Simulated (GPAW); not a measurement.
# Optical response of GaSb

Aim: the dielectric function of GaSb, and the optical constants that follow from it. The cell comes from an older database entry, whose edges can differ from later determinations, mostly by under a per cent.

Program: GPAW 26.7.0. Level of theory: DFT, LDA, plane-wave PAW (GPAW data sets), scalar-relativistic, RPA, optical limit. Results are calculated unless marked as measured.

The database entry behind the starting cell differs from later determinations by our own check (about 0.4 % long), so it need not match the best structure at ambient conditions.

## (1) Set-up

The structure is cubic, space group F-43m (No. 216). The conventional cell has a = 6.118 Å, b = 6.118 Å, c = 6.118 Å, α = 90.00°, β = 90.00°, γ = 90.00°. Sb has 4 Ga at 2.65 Å nearest. Nearest to Ga lie 4 Sb at 2.65 Å. Farther neighbours are not listed.

Structure file:

```cif
data_structure
_symmetry_space_group_name_H-M 'F-43m'
_symmetry_Int_Tables_number 216
_cell_length_a 6.1180
_cell_length_b 6.1180
_cell_length_c 6.1180
_cell_angle_alpha 90.000
_cell_angle_beta 90.000
_cell_angle_gamma 90.000
_cell_volume 229.00
loop_
_atom_site_label
_atom_site_type_symbol
_atom_site_symmetry_multiplicity
_atom_site_Wyckoff_symbol
_atom_site_fract_x
_atom_site_fract_y
_atom_site_fract_z
_atom_site_occupancy
Sb1 Sb 4 c 0.25000 0.25000 0.25000 1
Ga1 Ga 4 a 0.00000 0.00000 0.00000 1
```

## (2) Ground state

First the ground state: is it a metal or has it a gap?

This step: DFT, LDA, plane-wave PAW (GPAW data sets), scalar-relativistic, ground state (GPAW 26.7.0).

Contents of gs.py:

```python
from ase import Atoms
from ase.dft.bandgap import bandgap
from gpaw import GPAW, PW, FermiDirac

atoms = Atoms(['Sb', 'Ga'],
              cell=[[0.000000000000, 3.059000000000, 3.059000000000],
                    [3.059000000000, 0.000000000000, 3.059000000000],
                    [3.059000000000, 3.059000000000, 0.000000000000]],
              scaled_positions=[[0.750000000000, 0.750000000000, 0.750000000000],
                                [0.000000000000, 0.000000000000, 0.000000000000]],
              pbc=[True, True, True])
atoms.calc = GPAW(mode=PW(500), xc='LDA', kpts={'size': (6, 6, 6), 'gamma': True},
                  occupations=FermiDirac(0.05), maxiter=150, txt='gs.txt')
print('energy (eV)', atoms.get_potential_energy())
print('Fermi level (eV)', atoms.calc.get_fermi_level())
print('valence electrons', atoms.calc.get_number_of_electrons())
print('gap (eV)', bandgap(atoms.calc, output=None)[0])
print('direct gap (eV)', bandgap(atoms.calc, direct=True, output=None)[0])
atoms.calc.write('gs.gpw')
```

The run is started by

```
> OMP_NUM_THREADS=1 python gs.py
```

Numbers of over 12 decimals in the logs are rounded to 6 here.

The log of the run:

```text
__  _  _
 | _ |_)|_||  |
 |__||  | ||/\| - 26.7.0

Versions:
  Python: 3.12.14
  ASE:    3.29.0
  Numpy:  2.5.5
  Scipy:  1.18.1
  Libxc:  7.0.0

Input parameters:
  mode=PW(ecut=500.0),
  kpts=MonkhorstPack(size=(6, 6, 6), gamma=True),
  maxiter=150,
  occupations=Occupations(name='fermi-dirac', width=0.05, fixmagmom=False),
  xc=XC(name='LDA')

Diagonalizing LCAO Hamiltonian
Converting LCAO to pw mode

                     Sb

       Ga

Atoms  # Å, Bohr magnetons
|   | symbol |        x |        y |        z |    initial magnetic moments |
| 0 |     Sb | 4.588500 | 4.588500 | 4.588500 | ( 0.0000,  0.0000,  0.0000) |
| 1 |     Ga | 0.000000 | 0.000000 | 0.000000 | ( 0.0000,  0.0000,  0.0000) |

Unit cell  # Å
| periodic |        x |        y |        z |  lengths |    angles |
|      yes | 0.000000 | 3.059000 | 3.059000 | 4.326079 | 60.000000 |
|      yes | 3.059000 | 0.000000 | 3.059000 | 4.326079 | 60.000000 |
|      yes | 3.059000 | 3.059000 | 0.000000 | 4.326079 | 60.000000 |

Number of symmetries: 24
Symmetry operations  # r_c * U_cc + t_c -> r_c
|    | kind |            matrix            |
|  0 |  E   |  1, 0, 0,  0, 1, 0,  0, 0, 1 |
|  1 |  σ   |  1, 0, 0,  0, 0, 1,  0, 1, 0 |
|  2 |  σ   |  1, 0,-1,  0, 1,-1,  0, 0,-1 |
|  3 |  C3  |  1, 0,-1,  0, 0,-1,  0, 1,-1 |
|  4 |  C3  |  1,-1, 0,  0,-1, 1,  0,-1, 0 |
|  5 |  σ   |  1,-1, 0,  0,-1, 0,  0,-1, 1 |
|  6 |  σ   |  0, 1, 0,  1, 0, 0,  0, 0, 1 |
|  7 |  C3  |  0, 1, 0,  0, 0, 1,  1, 0, 0 |
|  8 |  C2  |  0, 1,-1,  1, 0,-1,  0, 0,-1 |
|  9 |  S4  |  0, 1,-1,  0, 0,-1,  1, 0,-1 |
| 10 |  C3  |  0, 0, 1,  1, 0, 0,  0, 1, 0 |
| 11 |  σ   |  0, 0, 1,  0, 1, 0,  1, 0, 0 |
| 12 |  S4  |  0, 0,-1,  1, 0,-1,  0, 1,-1 |
| 13 |  C3  |  0, 0,-1,  0, 1,-1,  1, 0,-1 |
| 14 |  S4  |  0,-1, 1,  1,-1, 0,  0,-1, 0 |
| 15 |  C2  |  0,-1, 1,  0,-1, 0,  1,-1, 0 |
| 16 |  C3  |  0,-1, 0,  1,-1, 0,  0,-1, 1 |
| 17 |  S4  |  0,-1, 0,  0,-1, 1,  1,-1, 0 |
| 18 |  S4  | -1, 1, 0, -1, 0, 1, -1, 0, 0 |
| 19 |  C3  | -1, 1, 0, -1, 0, 0, -1, 0, 1 |
| 20 |  C3  | -1, 0, 1, -1, 1, 0, -1, 0, 0 |
| 21 |  S4  | -1, 0, 1, -1, 0, 0, -1, 1, 0 |
| 22 |  σ   | -1, 0, 0, -1, 1, 0, -1, 0, 1 |
| 23 |  C2  | -1, 0, 0, -1, 0, 1, -1, 1, 0 |

BZ-sampling:
  Number of BZ points: 216
  Number of IBZ points: 16

  Monkhorst-Pack size: [6, 6, 6]
  Monkhorst-Pack shift: [0.083333, 0.083333, 0.083333]

K-points  # in reciprocal-cell coordinates
|     |                                coordinates |     weight |
|   0 | (  0.00000000,   0.00000000,   0.00000000) | 0.00462963 |
|   1 | (  0.16666667,   0.16666667,   0.00000000) | 0.02777778 |
|   2 | (  0.16666667,   0.16666667,   0.16666667) | 0.03703704 |
|   3 | (  0.33333333,   0.16666667,   0.16666667) | 0.05555556 |
|   4 | (  0.33333333,   0.33333333,  -0.33333333) | 0.05555556 |
|   5 | (  0.33333333,   0.33333333,   0.00000000) | 0.02777778 |
|   6 | (  0.33333333,   0.33333333,   0.16666667) | 0.11111111 |
|   7 | (  0.33333333,   0.33333333,   0.33333333) | 0.03703704 |
|   8 | (  0.50000000,   0.33333333,  -0.33333333) | 0.11111111 |
|   9 | (  0.50000000,   0.33333333,  -0.16666667) | 0.05555556 |
| ... |                                            |            |
|  15 | (  0.50000000,   0.50000000,   0.50000000) | 0.01851852 |

Plane wave coefficients: 1464
Cutoff: 500.0 eV

Spin-components: 1 (collinear spins)
Bands:           13
Projectors:      11
Spin-degeneracy: 2
Datatype:        complex128

Parallelization:
  kpt:    1
  domain: 1
  band:   1

Density:
  Valence electrons: 18.0
  Components: 1
  Grid points: [24 24 24]
  Charge: 0.0  # |e|

Potential:
  Grid points: [24 24 24]

species:
  Sb:
    name:    Antimony
    id:
    Z:       51.0
    valence: 15
    core:    36
    charge:  0.0  # [|e|]
    compensation charges:
      type: gauss
      rc: 0.36  # [Å]
      lmax: 2
    cutoffs:
      filter: 2.23  # [Å]
      core: 2.23  # [Å]
    projectors
    | kind |    occ | energy [eV] | rcut [Å] |
    |   5s |  2.000 |     -13.069 |    1.154 |
    |   5p |  3.000 |      -4.994 |    1.233 |
    |   4d | 10.000 |     -33.564 |    1.196 |
    |    s |        |      14.142 |    1.154 |
    |    p |        |      22.217 |    1.233 |
    |    d |        |      -6.353 |    1.196 |

    Using partial waves for Sb as LCAO basis

  Ga:
    name:    Gallium
    id:
    Z:       31.0
    valence: 3
    core:    28
    charge:  0.0  # [|e|]
    compensation charges:
      type: gauss
      rc: 0.37  # [Å]
      lmax: 2
    cutoffs:
      filter: 2.06  # [Å]
      core: 4.17  # [Å]
    projectors
    | kind |    occ | energy [eV] | rcut [Å] |
    |   4s |  2.000 |      -9.167 |    1.164 |
    |   4p |  1.000 |      -2.734 |    1.164 |
    |    s |        |      18.045 |    1.164 |
    |    p |        |      24.478 |    1.164 |
    |    d |        |       0.000 |    1.164 |

    Using partial waves for Ga as LCAO basis

Reference energy: -228940.492409  # eV

eigensolver:
  PPCG
  Converge bands: occupied
  niter=2

density mixing:
  MSR1-Mixer
  Pratt-step length: 0.05
  Maximum mixing coefficient: 0.75
  Old densities: 10
  SVD Regularization: 0.005
  Good broyden scale: 1.0
  Trust region scale: 1.0
  Backstep threshold: 4.0
  History deletion threshold: 6.0
  Fourier metric: weight=20.0, sigma=0.015

occupation numbers:
  Fermi-Dirac:
    width: 0.0500  # eV

poisson solver:
  ecut: 4000.0  # eV

xc functional:
  name: None

convergence criteria:
- Maximum [total energy] change in last 3 cyles: 0.0005 eV / valence electron
- Maximum integral of absolute [dens]ity change: 0.0001 electrons / valence electron
- Maximum integral of absolute [eigenst]ate change: 4e-08 eV^2 / valence electron
maximum number of iterations: 150

SCF iterations
|iter     |      energy | eigst |  dens |
|iter:   1||   -9.005877 | +0.39 |       |
|iter:   2||   -9.004165 | -2.06 | -1.28 |
|iter:   3||   -8.939562 | -2.48 | -1.31 |
|iter:   4||   -8.937410 | -3.15 | -1.88 |
|iter:   5||   -8.937688c| -4.26 | -2.60 |
|iter:   6||   -8.937695c| -5.28 | -3.32 |
|iter:   7||   -8.937696c| -6.63 | -4.29c|
|iter:   8||   -8.937696c| -7.48c| -4.67c|

Converged in 8 steps
SCF loop duration: 4.374 s (0.547 s/step)
Energy contributions relative to reference atoms: (reference = -228940.492409)

Energy contributions:
  Kinetic:          10.726488
  Coulomb:          -9.536622
  Zero:              0.209318
  External:          0.000000
  Xc:              -10.336372
  Entropy:          -0.001016
  Spinorbit:         0.000000
  ----------------------------
  Free energy:      -8.938204
  Extrapolated:     -8.937696

dipole moment: (-11.137859, -11.137859, -11.137859)  # |e|*Ang

Fermi level: 4.603
Eigenvalues  # (at kpt = [0.000, 0.000, 0.000])
| band index |      eig [eV] | occ [0-2] |
|          0 |       -24.062 |     2.000 |
|        ... |               |           |
|          2 |       -24.062 |     2.000 |
|          3 |       -24.043 |     2.000 |
|          4 |       -24.043 |     2.000 |
|          5 |        -6.938 |     2.000 |
|          6 |         4.447 |     1.915 |
|          7 |         4.566 |     1.353 |
|          8 |         4.566 |     1.353 |
|          9 |         4.566 |     1.353 |
|         10 |         7.370 |     0.000 |
|         11 |         7.370 |     0.000 |
|         12 |         7.370 |     0.000 |

No gap
No difference between direct/indirect transitions

--- standard output ---
energy (eV) -8.937696
Fermi level (eV) 4.603119
valence electrons 18.0
gap (eV) 0.0
direct gap (eV) 0.0
```

Elapsed: 5.6 s, on 1 thread of Arm Neoverse V2, shared host; peak memory 0.14 GiB.

This step gave:

| Quantity | Value |
| --- | --- |
| energy | -8.938 eV |
| Fermi energy | 4.603 eV |
| electrons | 18 |

There are states at the Fermi level within the smearing, so the occupations stay smeared and the carriers get a Drude term.

## (3) Bands for the response

The response needs many more empty bands than the density does.

This step: DFT, LDA, plane-wave PAW (GPAW data sets), scalar-relativistic, bands at fixed density (GPAW 26.7.0).

Contents of nscf.py:

```python
from ase.dft.bandgap import bandgap
from gpaw import GPAW, FermiDirac

calc = GPAW('gs.gpw').fixed_density(kpts={'size': (10, 10, 10), 'gamma': True}, nbands=43, convergence={'bands': 37},
                                    occupations=FermiDirac(0.05), txt='nscf.txt')
print('gap (eV)', bandgap(calc, output=None)[0])
print('direct gap (eV)', bandgap(calc, direct=True, output=None)[0])
print('top band over the Fermi level (eV)', min(calc.get_eigenvalues(kpt=k)[36] for k in range(len(calc.get_ibz_k_points()))) - calc.get_fermi_level())
calc.write('full.gpw', mode='all')
```

The run is started by

```
> OMP_NUM_THREADS=1 python nscf.py
```

The log of the run:

```text
Diagonalizing LCAO Hamiltonian
Converting LCAO to pw mode
convergence criteria:
- Maximum integral of absolute [eigenst]ate change: 4e-08 eV^2 / valence electron
maximum number of iterations: 150

SCF iterations
|iter     |      energy | eigst |  dens |
|iter:   1||             | +3.67 |       |
|iter:   2||             | +2.26 |       |
|iter:   3||             | +1.37 |       |
|iter:   4||             | +0.62 |       |
|iter:   5||             | -0.03 |       |
|iter:   6||             | -0.70 |       |
|iter:   7||             | -1.36 |       |
|iter:   8||             | -2.07 |       |
|iter:   9||             | -2.81 |       |
|iter:  10||             | -3.56 |       |
|iter:  11||             | -4.31 |       |
|iter:  12||             | -5.07 |       |
|iter:  13||             | -5.77 |       |
|iter:  14||             | -6.48 |       |
|iter:  15||             | -7.03 |       |
|iter:  16||             | -7.51c|       |
SCF steps: 16
  __  _  _
 | _ |_)|_||  |
 |__||  | ||/\| - 26.7.0

Versions:
  Python: 3.12.14
  ASE:    3.29.0
  Numpy:  2.5.5
  Scipy:  1.18.1
  Libxc:  7.0.0

Input parameters:
  mode=PW(ecut=500.0),
  convergence={'bands': 37},
  gpts=array([24, 24, 24]),
  kpts=MonkhorstPack(size=(10, 10, 10), gamma=True),
  maxiter=150,
  nbands=43,
  occupations=Occupations(name='fermi-dirac', width=0.05, fixmagmom=False),
  parallel={},
  xc=XC(name='LDA')

--- standard output ---
gap (eV) 0.0
direct gap (eV) 0.0
top band over the Fermi level (eV) 27.537912
```

The job ended after 77 s (1 thread; peak memory 0.21 GiB).

## (4) Dielectric function, RPA

Local fields let the induced charge screen the field inside the cell, which as a rule lowers ε, most along directions where the density is uneven.

This step: DFT, LDA, plane-wave PAW (GPAW data sets), scalar-relativistic, RPA, optical limit (GPAW 26.7.0).

Contents of df.py:

```python
from gpaw.response.df import DielectricFunction

df = DielectricFunction('full.gpw', frequencies={'type': 'nonlinear', 'domega0': 0.03, 'omega2': 8},
                        ecut=50,
                        eta=0.15,
                        nbands=37,
                        rate=0.05,
                        txt='df.txt')
for direction in ['x']:
    df.get_dielectric_function(xc='RPA', direction=direction, filename=f'df_{direction}.csv')
```

The run is started by

```
> OMP_NUM_THREADS=1 python df.py
```

The log of the run:

```text
Using integrator: PointIntegrator
NonLinearFrequencyDescriptor(from 0.000 to 59.487 eV, 487 points)
Nonperiodic BCs:  [False False False]
Using integrator: PointIntegrator
NonLinearFrequencyDescriptor(from 0.000 to 59.487 eV, 487 points)
Nonperiodic BCs:  [False False False]
Using integrator: PointIntegrator

Calculating chi0 body with:
    Ground state adapter containing:
    Number of spins: 1
    Number of kpoints: 1000
    Number of irreducible kpoints: 47
    Number of completely occupied states: 6
    Number of partially occupied states: 10

    Linear response parametrization:
    q_c: [0.0, 0.0, 0.0]
    Number of frequency points: 487
    Planewave cutoff: 50.0
    Number of bands: 37
    Number of planewaves: 59
    Broadening (eta): 0.15

Integrating chi0 body.

Symmetries of q_c:
    Direct symmetries (Uq -> q): 24
    Indirect symmetries (TUq -> q): 24
In total 48 allowed symmetries.

47 groups of equivalent kpoints. 95.3% reduction.

Integral kind: spectral function

Calculating chi0 optical extensions with:
    Ground state adapter containing:
    Number of spins: 1
    Number of kpoints: 1000
    Number of irreducible kpoints: 47
    Number of completely occupied states: 6
    Number of partially occupied states: 10

    Linear response parametrization:
    Number of frequency points: 487
    Planewave cutoff: 50.0
    Number of bands: 37
    Number of planewaves: 59
    Broadening (eta): 0.15
Integrating chi0 head and wings.

Symmetries of q_c:
    Direct symmetries (Uq -> q): 24
    Indirect symmetries (TUq -> q): 24
In total 48 allowed symmetries.

47 groups of equivalent kpoints. 95.3% reduction.

Integral kind: spectral function wings

Calculating drude chi0 with:
    Number of frequency points:487
    Plasma frequency decay rate: 0.05 eV

    Ground state adapter containing:
    Number of spins: 1
    Number of kpoints: 1000
    Number of irreducible kpoints: 47
    Number of completely occupied states: 6
    Number of partially occupied states: 10

Symmetries of q_c:
    Direct symmetries (Uq -> q): 24
    Indirect symmetries (TUq -> q): 24
In total 48 allowed symmetries.

47 groups of equivalent kpoints. 95.3% reduction.

Integral kind: intraband
Plasma frequency:
[[0.31+0.j 0.  -0.j 0.  +0.j]
 [0.  +0.j 0.31+0.j 0.  -0.j]
 [0.  +0.j 0.  -0.j 0.31+0.j]]
```

Elapsed: 11 s, on 1 thread; peak memory 0.3 GiB.

[end of part 1 of 2]

[Machine, clock and banner lines and Python warnings are left out of the logs.]

[Logs are printed without paths, hosts, clocks, repeated set-up lines and the standing remarks that a program may print on its own settings, such as how far it seeks lower states.]

[Hosts, paths, dates, database ids (printed as entryN), source tags and the programs' standing remarks are cut or masked in the printed files.]
